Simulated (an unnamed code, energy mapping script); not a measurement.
# Spin model of MnSe in the rock-salt structure from collinear orders

Aim: the exchange couplings of MnSe in the rock-salt structure from the energies of a few collinear orders, and the ordering temperature that they give.

Calculated with the unnamed code; PBE with U = 1.32 eV on Mn d, ortho-atomic projectors; plane waves, U on orthogonalised atomic orbitals unless named otherwise, collinear spin, no spin–orbit coupling.

**What experiment says.**

For MnSe, NaCl-type cubic (powder), “Structural and Magnetic Phase Transitions in MnTe-MnSe solid solutions” (2014, arxiv:1410.6562) quotes earlier work: ordering temperature (Neel temperature of cubic phase) about 130 K [literature value; sample partly (30%) converted to NiAs phase below about 270 K, stacking …].

Most raw output is cut from this account.

**1. The structure**

The structure is cubic, space group Fm-3m (No. 225). The conventional cell has a = 5.481 Å, b = 5.481 Å, c = 5.481 Å, α = 90.00°, β = 90.00°, γ = 90.00°. Nearest to Mn lie 6 Se at 2.74 Å. Se has 6 Mn at 2.74 Å nearest. rocksalt prototype, lattice guessed from radii. Farther neighbours and most contacts between anions are not listed.

This cell was built for the study (rocksalt prototype, lattice guessed from radii), not taken from an experiment; the compound need not form in this structure.

The cell was relaxed beforehand in the unnamed code under PBEsol with U = 4 eV on Mn d, ortho-atomic projectors, from parallel moments.

The U corrects the self-interaction that lets semilocal functionals spread d and f electrons too far. Its value here is typed, not computed.

**2. A first run with parallel moments**

One run in the crystal's own cell, under PBE with U = 3.2 eV on Mn d, ortho-atomic projectors, shows which elements keep a moment. Transition or f elements with 0.3 μB or more enter the spin model; moments induced on other atoms do not.

Input file input.yaml:

```yaml
crystal:
  lattice:
    - [0.0, 2.74061602, 2.74061602]
    - [2.74061602, 0.0, 2.74061602]
    - [2.74061602, 2.74061602, 0.0]
  atoms:
    - { symbol: Mn, position: [0.0, 0.0, 0.0], spin: 4.5 }
    - { symbol: Se, position: [0.5, 0.5, 0.5] }
magnetization:
  spin_polarized: true
kpoints:
  mp_grid: { grid: [8, 8, 8] }
hamiltonian:
  xc: pbe
  hubbard:
    sites: [{ species: Mn, l: d, u_eff: 3.2 }]
    projectors: ortho-atomic
scf:
  occupations: { method: fermi_dirac, width: 0.05 }
output:
  eigenvalues: true
```

Run with:

```console
$ dft run input.yaml --threads 4 --pin off --max-ram 8192MiB --backend cpu --events-out ev --progress --plain --runs-dir out
```

The job ended after 2.6 s (4 threads of Arm Neoverse N1, shared host; peak memory 0.34 GiB).

Spin moment in the sphere by atom:

```csv
atom,spin moment in the sphere (μB)
Mn1,4.56
Se2,0.09
```

The run ends ferromagnetic; Mn carries the moments.

**3. A run to fix the orbital filling**

A corrected shell can settle in several orbital fillings. One parallel run, with an occupation width a fifth wider than the orders use, therefore is to supply the occupation matrices. All orders start from them.

input.yaml, the sections that differ from step 2:

```yaml
kpoints:
  mp_grid: { grid: [7, 7, 7] }
hamiltonian:
  xc: pbe
  hubbard:
    sites: [{ species: Mn, l: d, u_eff: 1.32 }]
    projectors: ortho-atomic
scf:
  occupations: { method: fermi_dirac, width: 0.06 }
# crystal, magnetization, output: as in step 2
```

Run time: 1.5 s. Hardware: 4 threads; peak memory 0.32 GiB; 4.8 s of CPU time.

Read from the output:

* final state: ferromagnetic
* electrons in the corrected shells: 5.360 e
* largest moment: 4.47 μB

**4. Parallel start in cell A (4 atoms)**

The parallel order is the zero of energy for this cell and mesh.

Input file input.yaml:

```yaml
crystal:
  lattice:
    - [0.0, -2.74061602, -2.74061602]
    - [-2.74061602, 0.0, -2.74061602]
    - [2.74061602, 2.74061602, -5.48123204]
  atoms:
    - { symbol: Mn, position: [0.5, 0.5, 0.5], spin: 4.5 }
    - { symbol: Mn, position: [0.0, 0.0, 0.0], spin: 4.5 }
    - { symbol: Se, position: [0.75, 0.75, 0.75] }
    - { symbol: Se, position: [0.25, 0.25, 0.25] }
magnetization:
  spin_polarized: true
kpoints:
  mp_grid: { grid: [7, 7, 7] }
hamiltonian:
  xc: pbe
  hubbard:
    sites:
      - { species: Mn, l: d, u_eff: 1.32 }
      - { site: 0, l: d, u_eff: 1.32, starting_ns: [{ spin: up, occupation_matrix: mn1_major }, { spin: down, occupation_matrix: mn1_minor }] }
      - { site: 1, l: d, u_eff: 1.32, starting_ns: [{ spin: up, occupation_matrix: mn1_major }, { spin: down, occupation_matrix: mn1_minor }] }
    projectors: ortho-atomic
    occupation_matrices:
      mn1_major:
        matrix:
          - [0.988, 0.0, 0.0, 0.0, 0.0]
          - [0.0, 0.998, 0.0, 0.0, 0.0]
          - [0.0, 0.0, 0.998, 0.0, 0.0]
          - [0.0, 0.0, 0.0, 0.988, 0.0]
          - [0.0, 0.0, 0.0, 0.0, 0.998]
      mn1_minor:
        matrix:
          - [0.137, 0.0, 0.0, 0.0, 0.0]
          - [0.0, 0.039, 0.0, 0.0, 0.0]
          - [0.0, 0.0, 0.039, 0.0, 0.0]
          - [0.0, 0.0, 0.0, 0.137, 0.0]
          - [0.0, 0.0, 0.0, 0.0, 0.039]
scf:
  occupations: { method: fermi_dirac, width: 0.05 }
output:
  eigenvalues: true
  write_density: true
  write_potential: true
  elf: true
  volumetric_format: npy
```

Elapsed: 11 s, on 4 threads; peak memory 0.58 GiB.

Spin moment in the sphere by atom:

```csv
atom,spin moment in the sphere (μB)
Mn1,4.47
Mn2,4.47
Se3,0.13
Se4,0.13
```

The run ends ferromagnetic.

Spin density in the ac plane at fractional y = 0.000, with atoms of Mn within 0.2 Å of it.

Ten even steps from '_' (0.0 e/Å³) to '@' (8.0 e/Å³), each cell a mean:
```
##++..__________________..==
::::..____________________..
____________________________
____________________________
____________________________
____________________________
____________________________
____________________________
____________________________
____________________________
____________________________
____________________________
____________________________
____________________________
____________________________
____________________________
____________________________
____________________________
____________________________
____________________________
____________________________
..______________________....
++::____________________::++
@@++..__________________::##
```
Columns run along a (3.9 Å), rows up along c (6.7 Å). Atoms in or near the plane, at fractional coordinates: Mn at (0.00, 0.00).

ELF in the ac plane at fractional y = 0.000, with atoms of Mn within 0.2 Å of it. It is the smooth field of the valence electrons, not physical close to the nuclei.

Ten even steps from '0' (0.05) to '9' (0.88), each cell a mean:
```
98620111110258
76421234331125
33211356664212
11012578887521
10013688888752
10013688888874
20013678888875
20001578898876
20000357888875
10000125677764
00000012345432
00111100122211
12344321000000
24567653100000
35788876410000
36888887631001
36888888752000
25788888863100
14688888863100
01468888752100
21136777631122
53113454321246
87311111111378
98520000001379
```
Columns run along a (3.9 Å), rows up along c (6.7 Å). Atoms in or near the plane, at fractional coordinates: Mn at (0.00, 0.00).

**5. Run 2 (compensated +−; cell A, 4 atoms)**

This order reverses 6 of the 12 neighbours at 3.88 Å, 6 of the 6 neighbours at 5.48 Å and 12 of the 24 neighbours at 6.71 Å, counted for an average magnetic atom.

input.yaml: that of step 4 with these lines changed.

```diff
@@ -7,3 +7,3 @@
     - { symbol: Mn, position: [0.5, 0.5, 0.5], spin: 4.5 }
-    - { symbol: Mn, position: [0.0, 0.0, 0.0], spin: 4.5 }
+    - { symbol: Mn, position: [0.0, 0.0, 0.0], spin: -4.5 }
     - { symbol: Se, position: [0.75, 0.75, 0.75] }
@@ -20,3 +20,3 @@
       - { site: 0, l: d, u_eff: 1.32, starting_ns: [{ spin: up, occupation_matrix: mn1_major }, { spin: down, occupation_matrix: mn1_minor }] }
-      - { site: 1, l: d, u_eff: 1.32, starting_ns: [{ spin: up, occupation_matrix: mn1_major }, { spin: down, occupation_matrix: mn1_minor }] }
+      - { site: 1, l: d, u_eff: 1.32, starting_ns: [{ spin: up, occupation_matrix: mn1_minor }, { spin: down, occupation_matrix: mn1_major }] }
     projectors: ortho-atomic
```

Run time: 11 s. Hardware: 4 threads; peak memory 0.59 GiB; 41 s of CPU time.

Spin moment in the sphere by atom:

```csv
atom,spin moment in the sphere (μB)
Mn1,4.34
Mn2,-4.34
Se3,0.00
Se4,0.00
```

The run ends antiferromagnetic, 104.12 meV a magnetic atom below the parallel order of its cell.

Spin density in the ac plane at fractional y = 0.000, with atoms of Mn within 0.2 Å of it.

Ten even steps from '_' (-7.9 e/Å³) to '@' (0.0 e/Å³), each cell a mean:
```
::==%%@@@@@@@@@@@@@@@@@@%%++
####%%@@@@@@@@@@@@@@@@@@@@%%
@@@@@@@@@@@@@@@@@@@@@@@@@@@@
@@@@@@@@@@@@@@@@@@@@@@@@@@@@
@@@@@@@@@@@@@@@@@@@@@@@@@@@@
@@@@@@@@@@@@@@@@@@@@@@@@@@@@
@@@@@@@@@@@@@@@@@@@@@@@@@@@@
@@@@@@@@@@@@@@@@@@@@@@@@@@@@
@@@@@@@@@@@@@@@@@@@@@@@@@@@@
@@@@@@@@@@@@@@@@@@@@@@@@@@@@
@@@@@@@@@@@@@@@@@@@@@@@@@@@@
@@@@@@@@@@@@@@@@@@@@@@@@@@@@
@@@@@@@@@@@@@@@@@@@@@@@@@@@@
@@@@@@@@@@@@@@@@@@@@@@@@@@@@
@@@@@@@@@@@@@@@@@@@@@@@@@@@@
@@@@@@@@@@@@@@@@@@@@@@@@@@@@
@@@@@@@@@@@@@@@@@@@@@@@@@@@@
@@@@@@@@@@@@@@@@@@@@@@@@@@@@
@@@@@@@@@@@@@@@@@@@@@@@@@@@@
@@@@@@@@@@@@@@@@@@@@@@@@@@@@
@@@@@@@@@@@@@@@@@@@@@@@@@@@@
%%@@@@@@@@@@@@@@@@@@@@@@%%%%
==##@@@@@@@@@@@@@@@@@@@@##==
__==%%@@@@@@@@@@@@@@@@@@##::
```
Columns run along a (3.9 Å), rows up along c (6.7 Å). Atoms in or near the plane, at fractional coordinates: Mn at (0.00, 0.00).

ELF in the ac plane at fractional y = 0.000, with atoms of Mn within 0.2 Å of it. It is the smooth field of the valence electrons, not physical close to the nuclei.

Ten even steps from '0' (0.05) to '9' (0.88), each cell a mean:
```
98620111110258
76421234331135
33211356664212
01012578887521
00013688888752
10013688888874
20013678888875
20001578898875
20000357888875
10000125677764
10000012345432
00111100122211
12344321000000
24567653100000
35788876410000
36888887631001
36888888752000
25788888863100
14688888863100
01468888752100
21146777631122
53113454321246
87311111111378
98520000001379
```
Columns run along a (3.9 Å), rows up along c (6.7 Å). Atoms in or near the plane, at fractional coordinates: Mn at (0.00, 0.00).

**6. Order 3: parallel, cell B of 4 atoms**

The parallel order again, as the reference for this cell.

This run holds the same structure in another cell (c 6.713 → 5.481 Å, α 73.2 → 90.0°, β 73.2 → 90.0°, γ 60.0 → 90.0°).

Input file input.yaml:

```yaml
crystal:
  lattice:
    - [0.0, -2.74061602, -2.74061602]
    - [0.0, 2.74061602, -2.74061602]
    - [5.48123204, 0.0, 0.0]
  atoms:
    - { symbol: Mn, position: [0.5, 0.5, 0.5], spin: 4.5 }
    - { symbol: Mn, position: [0.0, 0.0, 0.0], spin: 4.5 }
    - { symbol: Se, position: [0.5, 0.5, 0.0] }
    - { symbol: Se, position: [0.0, 0.0, 0.5] }
magnetization:
  spin_polarized: true
kpoints:
  mp_grid: { grid: [6, 6, 4] }
hamiltonian:
  xc: pbe
  hubbard:
    sites:
      - { species: Mn, l: d, u_eff: 1.32 }
      - { site: 0, l: d, u_eff: 1.32, starting_ns: [{ spin: up, occupation_matrix: mn1_major }, { spin: down, occupation_matrix: mn1_minor }] }
      - { site: 1, l: d, u_eff: 1.32, starting_ns: [{ spin: up, occupation_matrix: mn1_major }, { spin: down, occupation_matrix: mn1_minor }] }
    projectors: ortho-atomic
    occupation_matrices:
      mn1_major:
        matrix:
          - [0.988, 0.0, 0.0, 0.0, 0.0]
          - [0.0, 0.998, 0.0, 0.0, 0.0]
          - [0.0, 0.0, 0.998, 0.0, 0.0]
          - [0.0, 0.0, 0.0, 0.988, 0.0]
          - [0.0, 0.0, 0.0, 0.0, 0.998]
      mn1_minor:
        matrix:
          - [0.137, 0.0, 0.0, 0.0, 0.0]
          - [0.0, 0.039, 0.0, 0.0, 0.0]
          - [0.0, 0.0, 0.039, 0.0, 0.0]
          - [0.0, 0.0, 0.0, 0.137, 0.0]
          - [0.0, 0.0, 0.0, 0.0, 0.039]
scf:
  occupations: { method: fermi_dirac, width: 0.05 }
output:
  eigenvalues: true
```

The job ended after 7.2 s (4 threads; peak memory 0.5 GiB; 27 s of CPU time).

The run ends ferromagnetic. For each magnetic atom its energy differs from the parallel run of the first cell by 0.58 meV, an error that one common reference would have brought in.

**7. Order 4: compensated +−, cell B of 4 atoms**

This order reverses 8 of the 12 neighbours at 3.88 Å, 0 of the 6 neighbours at 5.48 Å and 16 of the 24 neighbours at 6.71 Å, counted for an average magnetic atom.

input.yaml: that of step 6 with these lines changed.

```diff
@@ -7,3 +7,3 @@
     - { symbol: Mn, position: [0.5, 0.5, 0.5], spin: 4.5 }
-    - { symbol: Mn, position: [0.0, 0.0, 0.0], spin: 4.5 }
+    - { symbol: Mn, position: [0.0, 0.0, 0.0], spin: -4.5 }
     - { symbol: Se, position: [0.5, 0.5, 0.0] }
@@ -20,3 +20,3 @@
       - { site: 0, l: d, u_eff: 1.32, starting_ns: [{ spin: up, occupation_matrix: mn1_major }, { spin: down, occupation_matrix: mn1_minor }] }
-      - { site: 1, l: d, u_eff: 1.32, starting_ns: [{ spin: up, occupation_matrix: mn1_major }, { spin: down, occupation_matrix: mn1_minor }] }
+      - { site: 1, l: d, u_eff: 1.32, starting_ns: [{ spin: up, occupation_matrix: mn1_minor }, { spin: down, occupation_matrix: mn1_major }] }
     projectors: ortho-atomic
```

Wall time 7.3 s (4 threads); peak memory 0.52 GiB.

The run ends antiferromagnetic, 31.17 meV a magnetic atom below the parallel order of its cell (energies taken at zero occupation width, not the printed F).

**8. Parallel start in cell C (6 atoms)**

A new cell needs its own zero of energy.

Input file input.yaml:

```yaml
crystal:
  lattice:
    - [0.0, 2.74061602, 2.74061602]
    - [0.0, 2.74061602, -2.74061602]
    - [-8.22184806, -2.74061602, 0.0]
  atoms:
    - { symbol: Mn, position: [0.0, 0.0, 0.0], spin: 4.5 }
    - { symbol: Mn, position: [0.333333333, 0.333333333, 0.666666667], spin: 4.5 }
    - { symbol: Mn, position: [0.666666667, 0.666666667, 0.333333333], spin: 4.5 }
    - { symbol: Se, position: [0.833333333, 0.833333333, 0.666666667] }
    - { symbol: Se, position: [0.166666667, 0.166666667, 0.333333333] }
    - { symbol: Se, position: [0.5, 0.5, 0.0] }
magnetization:
  spin_polarized: true
kpoints:
  mp_grid: { grid: [6, 6, 6] }
hamiltonian:
  xc: pbe
  hubbard:
    sites:
      - { species: Mn, l: d, u_eff: 1.32 }
      - { site: 0, l: d, u_eff: 1.32, starting_ns: [{ spin: up, occupation_matrix: mn1_major }, { spin: down, occupation_matrix: mn1_minor }] }
      - { site: 1, l: d, u_eff: 1.32, starting_ns: [{ spin: up, occupation_matrix: mn1_major }, { spin: down, occupation_matrix: mn1_minor }] }
      - { site: 2, l: d, u_eff: 1.32, starting_ns: [{ spin: up, occupation_matrix: mn1_major }, { spin: down, occupation_matrix: mn1_minor }] }
    projectors: ortho-atomic
    occupation_matrices:
      mn1_major:
        matrix:
          - [0.988, 0.0, 0.0, 0.0, 0.0]
          - [0.0, 0.998, 0.0, 0.0, 0.0]
          - [0.0, 0.0, 0.998, 0.0, 0.0]
          - [0.0, 0.0, 0.0, 0.988, 0.0]
          - [0.0, 0.0, 0.0, 0.0, 0.998]
      mn1_minor:
        matrix:
          - [0.137, 0.0, 0.0, 0.0, 0.0]
          - [0.0, 0.039, 0.0, 0.0, 0.0]
          - [0.0, 0.0, 0.039, 0.0, 0.0]
          - [0.0, 0.0, 0.0, 0.137, 0.0]
          - [0.0, 0.0, 0.0, 0.0, 0.039]
scf:
  occupations: { method: fermi_dirac, width: 0.05 }
output:
  eigenvalues: true
```

The job ended after 18 s (4 threads; peak memory 0.76 GiB; 70 s of CPU time).

The run ends ferromagnetic. For each magnetic atom its energy differs from the parallel run of the first cell by 1.03 meV, an error that one common reference would have brought in.

**9. Uncompensated ++− start in cell C (6 atoms)**

This order reverses 5.33 of the 12 neighbours at 3.88 Å, 1.33 of the 6 neighbours at 5.48 Å and 16 of the 24 neighbours at 6.71 Å, counted for an average magnetic atom.

input.yaml: that of step 8 with these lines changed.

```diff
@@ -8,3 +8,3 @@
     - { symbol: Mn, position: [0.333333333, 0.333333333, 0.666666667], spin: 4.5 }
-    - { symbol: Mn, position: [0.666666667, 0.666666667, 0.333333333], spin: 4.5 }
+    - { symbol: Mn, position: [0.666666667, 0.666666667, 0.333333333], spin: -4.5 }
     - { symbol: Se, position: [0.833333333, 0.833333333, 0.666666667] }
@@ -23,3 +23,3 @@
       - { site: 1, l: d, u_eff: 1.32, starting_ns: [{ spin: up, occupation_matrix: mn1_major }, { spin: down, occupation_matrix: mn1_minor }] }
-      - { site: 2, l: d, u_eff: 1.32, starting_ns: [{ spin: up, occupation_matrix: mn1_major }, { spin: down, occupation_matrix: mn1_minor }] }
+      - { site: 2, l: d, u_eff: 1.32, starting_ns: [{ spin: up, occupation_matrix: mn1_minor }, { spin: down, occupation_matrix: mn1_major }] }
     projectors: ortho-atomic
```

Elapsed: 18 s, on 4 threads; peak memory 0.76 GiB; 70 s of CPU time.

The run ends ferrimagnetic, 49.48 meV a magnetic atom below the parallel order of its cell (energies taken at zero occupation width, not the printed F).

**10. Run 7 (parallel; cell D, 6 atoms)**

This run holds the same structure in another cell (b 3.876 → 5.481 Å, c 8.667 → 6.713 Å, α 102.9 → 114.1°, β 102.9 → 106.8°).

Input file input.yaml:

```yaml
crystal:
  lattice:
    - [0.0, -2.74061602, -2.74061602]
    - [-5.48123204, 0.0, 0.0]
    - [2.74061602, 5.48123204, -2.74061602]
  atoms:
    - { symbol: Mn, position: [0.666666667, 0.666666667, 0.333333333], spin: 4.5 }
    - { symbol: Mn, position: [0.333333333, 0.333333333, 0.666666667], spin: 4.5 }
    - { symbol: Mn, position: [0.0, 0.0, 0.0], spin: 4.5 }
    - { symbol: Se, position: [0.666666667, 0.166666667, 0.333333333] }
    - { symbol: Se, position: [0.333333333, 0.833333333, 0.666666667] }
    - { symbol: Se, position: [0.0, 0.5, 0.0] }
magnetization:
  spin_polarized: true
kpoints:
  mp_grid: { grid: [6, 6, 6] }
hamiltonian:
  xc: pbe
  hubbard:
    sites:
      - { species: Mn, l: d, u_eff: 1.32 }
      - { site: 0, l: d, u_eff: 1.32, starting_ns: [{ spin: up, occupation_matrix: mn1_major }, { spin: down, occupation_matrix: mn1_minor }] }
      - { site: 1, l: d, u_eff: 1.32, starting_ns: [{ spin: up, occupation_matrix: mn1_major }, { spin: down, occupation_matrix: mn1_minor }] }
      - { site: 2, l: d, u_eff: 1.32, starting_ns: [{ spin: up, occupation_matrix: mn1_major }, { spin: down, occupation_matrix: mn1_minor }] }
    projectors: ortho-atomic
    occupation_matrices:
      mn1_major:
        matrix:
          - [0.988, 0.0, 0.0, 0.0, 0.0]
          - [0.0, 0.998, 0.0, 0.0, 0.0]
          - [0.0, 0.0, 0.998, 0.0, 0.0]
          - [0.0, 0.0, 0.0, 0.988, 0.0]
          - [0.0, 0.0, 0.0, 0.0, 0.998]
      mn1_minor:
        matrix:
          - [0.137, 0.0, 0.0, 0.0, 0.0]
          - [0.0, 0.039, 0.0, 0.0, 0.0]
          - [0.0, 0.0, 0.039, 0.0, 0.0]
          - [0.0, 0.0, 0.0, 0.137, 0.0]
          - [0.0, 0.0, 0.0, 0.0, 0.039]
scf:
  occupations: { method: fermi_dirac, width: 0.05 }
output:
  eigenvalues: true
```

Run time: 34 s. Hardware: 4 threads; peak memory 0.92 GiB.

The run ends ferromagnetic. For each magnetic atom its energy differs from the parallel run of the first cell by 0.41 meV, an error that one common reference would have brought in.

[end of part 1 of 2]

[Logs and program files are shortened in this print: banners, set-up blocks, solver, clock and traceback lines can be left out without a mark of their own.]

[Logs are printed without paths, hosts, clocks, repeated set-up lines and the standing remarks that a program may print on its own settings, such as how far it seeks lower states.]

[Hosts, paths, dates, database ids (printed as entryN), source tags and the programs' standing remarks are cut or masked in the printed files.]

[Where a cell is said to come from a database of computed structures, the database is the Materials Project.]
